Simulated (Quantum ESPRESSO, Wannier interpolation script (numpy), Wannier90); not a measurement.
# TiC: spin Hall conductivity from Wannier functions, part 2 of 2

Wanted: a Wannier model of TiC with spin–orbit coupling and its spin Hall conductivity.

Quantum ESPRESSO and Wannier90; PBE, plane waves, spinors with spin–orbit coupling; Wannier interpolation.

So far. Step 2 (Self-consistent run): The run, held to time reversal, converged; its Fermi energy lies at 14.84 eV on this program's zero.

The database entry behind the starting cell differs from later determinations by our own check (0.1 to 0.3 % short, probably kX units), so it need not match the best structure at ambient conditions.

**7. Check of the interpolation**

Level of this step: PBE plane-wave DFT on spinors with spin-orbit coupling, PseudoDojo norm-conserving fully relativistic potentials; Wannier interpolation (Wannier90).

Before any sum the model is held against the path.

Contents of w.win:

```
(the same file with)
geninterp = true
```

Run with:

```bash
$ OMP_NUM_THREADS=1 postw90.x w > geninterp.out
```

The program printed:

```text
[excerpt: banners, tables of k-points and intermediate centres left out]
                                    SYSTEM
                                    ------
                              Lattice Vectors (Ang)
                    a_1     0.000000   2.159300   2.159300
                    a_2     2.159300   0.000000   2.159300
                    a_3     2.159300   2.159300   0.000000
                   Unit Cell Volume:      20.13580  (Ang^3)
                        Reciprocal-Space Vectors (Ang^-1)
                    b_1    -1.454913   1.454913   1.454913
                    b_2     1.454913  -1.454913   1.454913
                    b_3     1.454913   1.454913  -1.454913
 *----------------------------------------------------------------------------*
 |   Site       Fractional Coordinate          Cartesian Coordinate (Ang)     |
 +----------------------------------------------------------------------------+
 | ti   1   0.00000   0.00000   0.00000   |    0.00000   0.00000   0.00000    |
 | c    1   0.50000   0.50000   0.50000   |    2.15930   2.15930   2.15930    |
 *----------------------------------------------------------------------------*
 *-------------------------------- POSTW90 -----------------------------------*
 |  Number of Wannier Functions               :                26             |
 |  Number of electrons per state             :                 1             |
 |  Scissor shift applied to conduction bands :             0.000             |
 |  Number of valence bands                   :       not defined             |
 |  Fermi energy (eV)                         :             0.000             |
 |  Output verbosity (1=low, 5=high)          :                 1             |
 |  Timing Level (1=low, 5=high)              :                 1             |
[... cut ...]
 |  Global interpolation k-points defined     :                 F             |
 *----------------------------------------------------------------------------*
 *----------------------------------------------------------------------------*
 *------------------------Generic Band Interpolation--------------------------*
 |  Compute Properties at given k-points      :                 T             |
 |  Calculate band gradients                  :                 F             |
 |  Write data into a single file             :                 T             |
 *----------------------------------------------------------------------------*
 *---------------------------------- K-MESH ----------------------------------*
 +----------------------------------------------------------------------------+
 |                    Distance to Nearest-Neighbour Shells                    |
 |                    ------------------------------------                    |
 |          Shell             Distance (Ang^-1)          Multiplicity         |
 |          -----             -----------------          ------------         |
 +----------------------------------------------------------------------------+
 | The b-vectors are chosen automatically                                     |
 | The following shells are used:                       1                     |
 +----------------------------------------------------------------------------+
 |                        Shell   # Nearest-Neighbours                        |
 |                        -----   --------------------                        |
 |                          1               8                                 |
 +----------------------------------------------------------------------------+
 | Completeness relation is fully satisfied [Eq. (B1), PRB 56, 12847 (1997)]  |
 +----------------------------------------------------------------------------+
 |                  b_k Vectors (Ang^-1) and Weights (Ang^2)                  |
 |                  ----------------------------------------                  |
 |            No.         b_k(x)      b_k(y)      b_k(z)        w_b           |
 |            ---        --------------------------------     --------        |
 +----------------------------------------------------------------------------+
 |                           b_k Directions (Ang^-1)                          |
 |                           -----------------------                          |
 |            No.           x           y           z                         |
 |            ---        --------------------------------                     |
 +----------------------------------------------------------------------------+
 Reading restart information from file w.chk :
 written on   at 23:57:42 ... done
 *---------------------------------------------------------------------------*
 |                      Generic Band Interpolation routines                  |
 *---------------------------------------------------------------------------*
 |                                All done.                                  |
 *---------------------------------------------------------------------------*
 *===========================================================================*
 *===========================================================================*
 All done: postw90 exiting
```

Wannier model against the run's bands. The electronic bands at the labelled points (eV, zero at the Fermi level; # counts the bands kept):

| point | #1 | #2 | #3 | #4 | #5 | #6 | #7 | #8 |
| --- | --- | --- | --- | --- | --- | --- | --- | --- |
| Γ | 0.74 | 0.74 | 0.74 | 0.74 | 0.77 | 0.77 | 1.71 | 1.71 |
| halfway | -3.37 | -3.37 | -0.56 | -0.56 | -0.37 | -0.37 | -0.34 | -0.34 |
| X | -3.40 | -3.40 | -1.60 | -1.60 | -0.01 | -0.01 | 0.03 | 0.03 |
| halfway | -3.38 | -3.38 | -2.24 | -2.24 | -0.68 | -0.68 | 0.51 | 0.51 |
| U | -3.45 | -3.45 | -3.31 | -3.31 | -1.69 | -1.69 | 1.52 | 1.52 |
| halfway | -3.87 | -3.87 | -3.08 | -3.08 | -2.38 | -2.38 | 2.74 | 2.74 |
| K | -3.45 | -3.45 | -3.31 | -3.31 | -1.69 | -1.69 | 1.52 | 1.52 |
| halfway | -3.35 | -3.35 | -2.20 | -2.20 | -1.99 | -1.99 | 1.66 | 1.66 |
| Γ | 0.74 | 0.74 | 0.74 | 0.74 | 0.77 | 0.77 | 1.71 | 1.71 |
| halfway | -2.70 | -2.70 | -1.66 | -1.66 | -1.66 | -1.66 | 1.83 | 1.83 |
| L | -5.84 | -5.84 | -2.89 | -2.89 | -2.88 | -2.88 | 3.04 | 3.04 |

The same for DFT:

| point | #1 | #2 | #3 | #4 | #5 | #6 | #7 | #8 |
| --- | --- | --- | --- | --- | --- | --- | --- | --- |
| Γ | 0.74 | 0.74 | 0.74 | 0.74 | 0.77 | 0.77 | 1.71 | 1.71 |
| X | -3.40 | -3.40 | -1.60 | -1.60 | -0.01 | -0.01 | 0.03 | 0.03 |
| U | -3.46 | -3.46 | -3.32 | -3.32 | -1.69 | -1.69 | 1.53 | 1.53 |
| K | -3.46 | -3.46 | -3.32 | -3.32 | -1.69 | -1.69 | 1.53 | 1.53 |
| Γ | 0.74 | 0.74 | 0.74 | 0.74 | 0.77 | 0.77 | 1.71 | 1.71 |
| L | -5.84 | -5.84 | -2.89 | -2.89 | -2.88 | -2.88 | 3.02 | 3.02 |

Read from the output:

```yaml
miss_along_the_path_near_the_fermi_energy_r_m_s: 0.0097 eV
miss_along_the_path_near_the_fermi_energy_largest: 0.0455 eV
```

**8. Berry-phase sums**

The spin Berry curvature peaks sharply where spin–orbit coupling splits states near the Fermi energy, so the sum is repeated on finer meshes, and a temperature smooths the occupation step.

A script takes Wannier90's subspace and gauge as they are, with no iterations of its own, and reads the exact spin matrices. Pairs of states closer than 0.02 eV are damped in the spin and orbital sums (the key broadening serves the optics alone). Meshes are rounded to multiples of the Wannier mesh, and the results are averaged over the point group, which imposes its zeros and equalities. 

Contents of berry.in:

```
seed = w
model = wannier90
reduce_mesh = true
fermi_energy = 14.84482
temperature = 300
threads = 4
electrons = 8
meshes = 42 42 42  84 84 84  126 126 126
outer_window = 2.24 58.35
frozen_window = 2.24 17.84
broadening = 0.1
```

Run with:

```bash
$ python berry.py berry.in
```

The program printed:

```text
Wannier interpolation of Berry-phase quantities

 bands 54, functions 26, k-points 216 (6 6 6), neighbours 8
 states in the outer window: 44 to 52; frozen: 8 to 18
 subspace: Omega_I = 16.2135 A^2 [...]; least singular value of the projections 1.56e-01; [...]; share on the trial orbitals 0.9950
 total spread 26.6657 A^2
   n      centre (A)                     spread (A^2)
   1    0.0000    0.0000    0.0000     1.6386
   2    0.0000    0.0000    0.0000     1.6386
   3    0.0000    0.0000    0.0000     1.7742
   4    0.0000    0.0000    0.0000     1.7742
   5    0.0000    0.0000    0.0000     1.7742
   6    0.0000    0.0000    0.0000     1.7742
[...]
sums are averaged over 96 operations of the point group (48 with time reversal)
 Fermi level of the model for 8 electrons at 300 K: 14.8955 eV (+51 meV from the typed one)
 model ready after 9 s

 anomalous Hall conductivity at the Fermi level (S/cm)
   mesh            T = 0: yz          zx          xy    |  T: yz          zx          xy       seconds   points summed
   42   42   42          0.0         0.0         0.0  |         0.0         0.0         0.0      28.4     74088
   84   84   84          0.0         0.0         0.0  |         0.0         0.0         0.0       8.5     22464
  126  126  126          0.0         0.0         0.0  |         0.0         0.0         0.0      23.2     61776
 mesh 42 42 42: spin Hall z:xy x:yz y:zx    -154.9    -154.9    -154.9; orbital     980.2     980.2     980.2; Nernst   0.000   0.000   0.000
 mesh 84 84 84: spin Hall z:xy x:yz y:zx    -154.3    -154.3    -154.3; orbital     978.8     978.8     978.8; Nernst   0.000   0.000   0.000
 mesh 126 126 126: spin Hall z:xy x:yz y:zx    -154.5    -154.5    -154.5; orbital     978.9     978.9     978.9; Nernst   0.000   0.000   0.000
 largest part removed by the averaging on the shifted mesh 42 42 42 (noise of model and mesh): ahc 0, shc 2, ohc 36

 at the Fermi level, T = 300 K: states below 8.000, density of states 0.284 /eV a cell
[...]
plasma energies xx yy zz (eV):    3.592    3.592    3.592
[...]
spin Hall conductivity ((hbar/e) S/cm); rows current, columns field
   x         0.0        0.0        0.0
             0.0        0.0     -154.5
             0.0      154.5        0.0
   y         0.0        0.0      154.5
             0.0        0.0        0.0
          -154.5        0.0        0.0
   z         0.0     -154.5        0.0
           154.5        0.0        0.0
             0.0        0.0        0.0
 orbital (atom-centred) Hall conductivity ((hbar/e) S/cm); rows current, columns field
   x         0.0        0.0        0.0
             0.0        0.0      978.9
             0.0     -978.9        0.0
   y         0.0        0.0     -978.9
             0.0        0.0        0.0
           978.9        0.0        0.0
   z         0.0      978.9        0.0
          -978.9        0.0        0.0
             0.0        0.0        0.0
[...]
done after 69 s
```

Run time: 69 s. Hardware: 4 threads; peak memory 0.46 GiB.

Counting electrons on the dense mesh moves the Fermi energy by +51 meV from the typed one; the mesh and smearing of the self-consistent run and the miss of the model all enter. All sums of the script use the moved value.

The model follows the run's bands within 1.5 eV of the Fermi energy to 9.7 meV r.m.s. and 46 meV at worst, inside the 50 and 400 meV that were set as limits.

On the meshes from coarse to fine the spin Hall component z:xy at 300 K reads -155, -154 and -154 (hbar/e) S/cm. The last step changes it by under 1 %, so at the Fermi energy the sum has settled for this model.

T = 300 K, mesh [126, 126, 126]. Table of spin Hall conductivity, z:xy = x:yz = y:zx by shift of the Fermi energy, zero at the neutral filling:

shift of the Fermi energy (eV), spin Hall conductivity, z:xy = x:yz = y:zx ((hbar/e) S/cm) and a bar from the least value:
```
    -1.50         -5 ##############################
    -1.40         -5 ##############################
    -1.30         -5 ##############################
    -1.20         -6 ##############################
    -1.10         -7 ##############################
    -1.00        -10 ##############################
    -0.90        -13 #############################
    -0.80        -18 #############################
    -0.65        -31 ############################
    -0.55        -53 ##########################
    -0.45       -154 ################
    -0.35       -331 
    -0.25       -270 ######
    -0.15       -253 #######
    -0.05       -222 ##########
     0.00       -154 ################
     0.05       -103 #####################
     0.15        -71 ########################
     0.25        -64 #########################
     0.35        -64 #########################
     0.45        -68 ########################
     0.55        -42 ###########################
     0.65        -31 ############################
     0.80        -36 ###########################
     0.90        -32 ###########################
     1.00        -82 #######################
     1.10        -89 ######################
     1.20        -62 #########################
     1.30        -53 ##########################
     1.40        -47 ##########################
     1.50        -45 ##########################
```

**9. Spin Hall conductivity by postw90**

postw90 gives one component by its own formula, as a check of size and sign.

Contents of w.win:

```
(the same file with)
berry = true
berry_task = shc
shc_method = qiao
berry_kmesh = 18 18 18
shc_alpha = 1
shc_beta = 2
shc_gamma = 3
kubo_adpt_smr = false
kubo_smr_fixed_en_width = 0.02
fermi_energy_min = 13.8448
fermi_energy_max = 15.8448
fermi_energy_step = 0.1
```

Run with:

```bash
$ OMP_NUM_THREADS=1 mpirun -n 4 postw90.x w > shc.out
```

The program printed:

```text
[excerpt: banners, tables of k-points and intermediate centres left out]
                                    SYSTEM
                                    ------
                              Lattice Vectors (Ang)
                    a_1     0.000000   2.159300   2.159300
                    a_2     2.159300   0.000000   2.159300
                    a_3     2.159300   2.159300   0.000000
                   Unit Cell Volume:      20.13580  (Ang^3)
                        Reciprocal-Space Vectors (Ang^-1)
                    b_1    -1.454913   1.454913   1.454913
                    b_2     1.454913  -1.454913   1.454913
                    b_3     1.454913   1.454913  -1.454913
 *----------------------------------------------------------------------------*
 |   Site       Fractional Coordinate          Cartesian Coordinate (Ang)     |
 +----------------------------------------------------------------------------+
 | ti   1   0.00000   0.00000   0.00000   |    0.00000   0.00000   0.00000    |
 | c    1   0.50000   0.50000   0.50000   |    2.15930   2.15930   2.15930    |
 *----------------------------------------------------------------------------*
 *-------------------------------- POSTW90 -----------------------------------*
 |  Number of Wannier Functions               :                26             |
 |  Number of electrons per state             :                 1             |
 |  Scissor shift applied to conduction bands :             0.000             |
 |  Number of valence bands                   :       not defined             |
 |  Fermi energy     :      21 steps from   13.845 to   15.845 eV             |
 |  Output verbosity (1=low, 5=high)          :                 1             |
 |  Timing Level (1=low, 5=high)              :                 1             |
[... cut ...]
 +----------------------------------------------------------------------------+
 | Completeness relation is fully satisfied [Eq. (B1), PRB 56, 12847 (1997)]  |
 +----------------------------------------------------------------------------+
 |                  b_k Vectors (Ang^-1) and Weights (Ang^2)                  |
 |                  ----------------------------------------                  |
 |            No.         b_k(x)      b_k(y)      b_k(z)        w_b           |
 |            ---        --------------------------------     --------        |
 +----------------------------------------------------------------------------+
 |                           b_k Directions (Ang^-1)                          |
 |                           -----------------------                          |
 |            No.           x           y           z                         |
 |            ---        --------------------------------                     |
 +----------------------------------------------------------------------------+
 Reading restart information from file w.chk :
 written on   at 23:57:42 ... done
 Reading overlaps from w.mmn in get_AA_R
 Reading spin matrices from w.spn in get_SS_R : Created
 Reading spin matrices from w.spn in get_SHC_R : Created
 Reading overlaps from w.mmn in get_SHC_R
 Properties calculated in module  b e r r y
   * Spin Hall Conductivity
     Qiao's SHC (Phys.Rev.B 98.214402)
     Fermi energy scan
 Calculation started
 Interpolation grid: 18 18 18
 Using fixed smearing
       fixed smearing width    0.020 eV
 Output data files related to Spin Hall conductivity:
   * w-shc-fermiscan.dat
 All done: postw90 exiting
```

T = 0 K, mesh [18, 18, 18]. The spin Hall conductivity, z:xy by shift of the Fermi energy, zero at the Fermi energy typed for the model:

| shift of the Fermi energy (eV) | spin Hall conductivity, z:xy ((hbar/e) S/cm) |
| --- | --- |
| -1.000 | -15.7 |
| -0.900 | -16.6 |
| -0.800 | -20.5 |
| -0.700 | -25.9 |
| -0.600 | -34.1 |
| -0.500 | -39.5 |
| -0.400 | -88 |
| -0.300 | 120 |
| -0.200 | -141 |
| -0.100 | -156 |
| 0.000 | -111 |
| 0.100 | -100 |
| 0.200 | -40.8 |
| 0.300 | -33.8 |
| 0.400 | -56.2 |
| 0.500 | -559 |
| 0.600 | 1264 |
| 0.700 | -31.3 |
| 0.800 | -31.5 |
| 0.900 | -28.6 |
| 1.000 | -27.5 |

The scan is centred on the Fermi energy typed for the model. At zero temperature and on this coarse mesh it is a rough check: at zero shift it gives -111, and the dense sum at 300 K gave -154 for this component, at a Fermi energy moved by +51 meV.

**10. Size in conductance quanta**

The volume an atom is 10.07 Å³, and its cube root, d = 2.16 Å, serves as a length scale. One conductance quantum over that length gives (e²/h)/d = 3.874×10⁻⁵ S / 2.16×10⁻⁸ cm = 1794 S/cm. The computed -154 (ħ/e) × S/cm is -0.09 of that. For a sample with a resistivity of 50 μΩ cm (σ = 2×10⁴ S/cm, a value assumed for the example) the spin Hall angle, θ = (2e/ħ) σ_s/σ, would be 2 × -154/20000 = -1.5 %; authors who leave out the factor 2 quote half of that.

**11. Summary of results**

```json
{
 "spin Hall conductivity z:xy (spin:current,field) at 300 K": "-154 (hbar/e) S/cm",
 "Wannier functions": "26, miss along the path 9.7 meV r.m.s. near the Fermi energy"
}
```

In words: The spin Hall conductivity z:xy is -154 (hbar/e) S/cm. Within ±1.0 eV this spin Hall component is largest in size, about -331, with the Fermi energy shifted by -0.35 eV; away from zero shift the mesh wasn't checked. Only the intrinsic part is computed; wherever there are carriers, scattering adds side-jump and skew parts of either sign.

[Logs and program files are shortened in this print: banners, set-up blocks, solver, clock and traceback lines can be left out without a mark of their own.]

[Logs are printed without paths, hosts, clocks, repeated set-up lines and the standing remarks that a program may print on its own settings, such as how far it seeks lower states.]

[Hosts, paths, dates, database ids (printed as entryN), source tags and the programs' standing remarks are cut or masked in the printed files.]

[Where a cell is said to come from a database of computed structures, the database is the Materials Project.]

[Lattice constants of own cells that a recipe calls measured were typed without a cited source.]

[This study's Quantum ESPRESSO runs used version 7.5.]
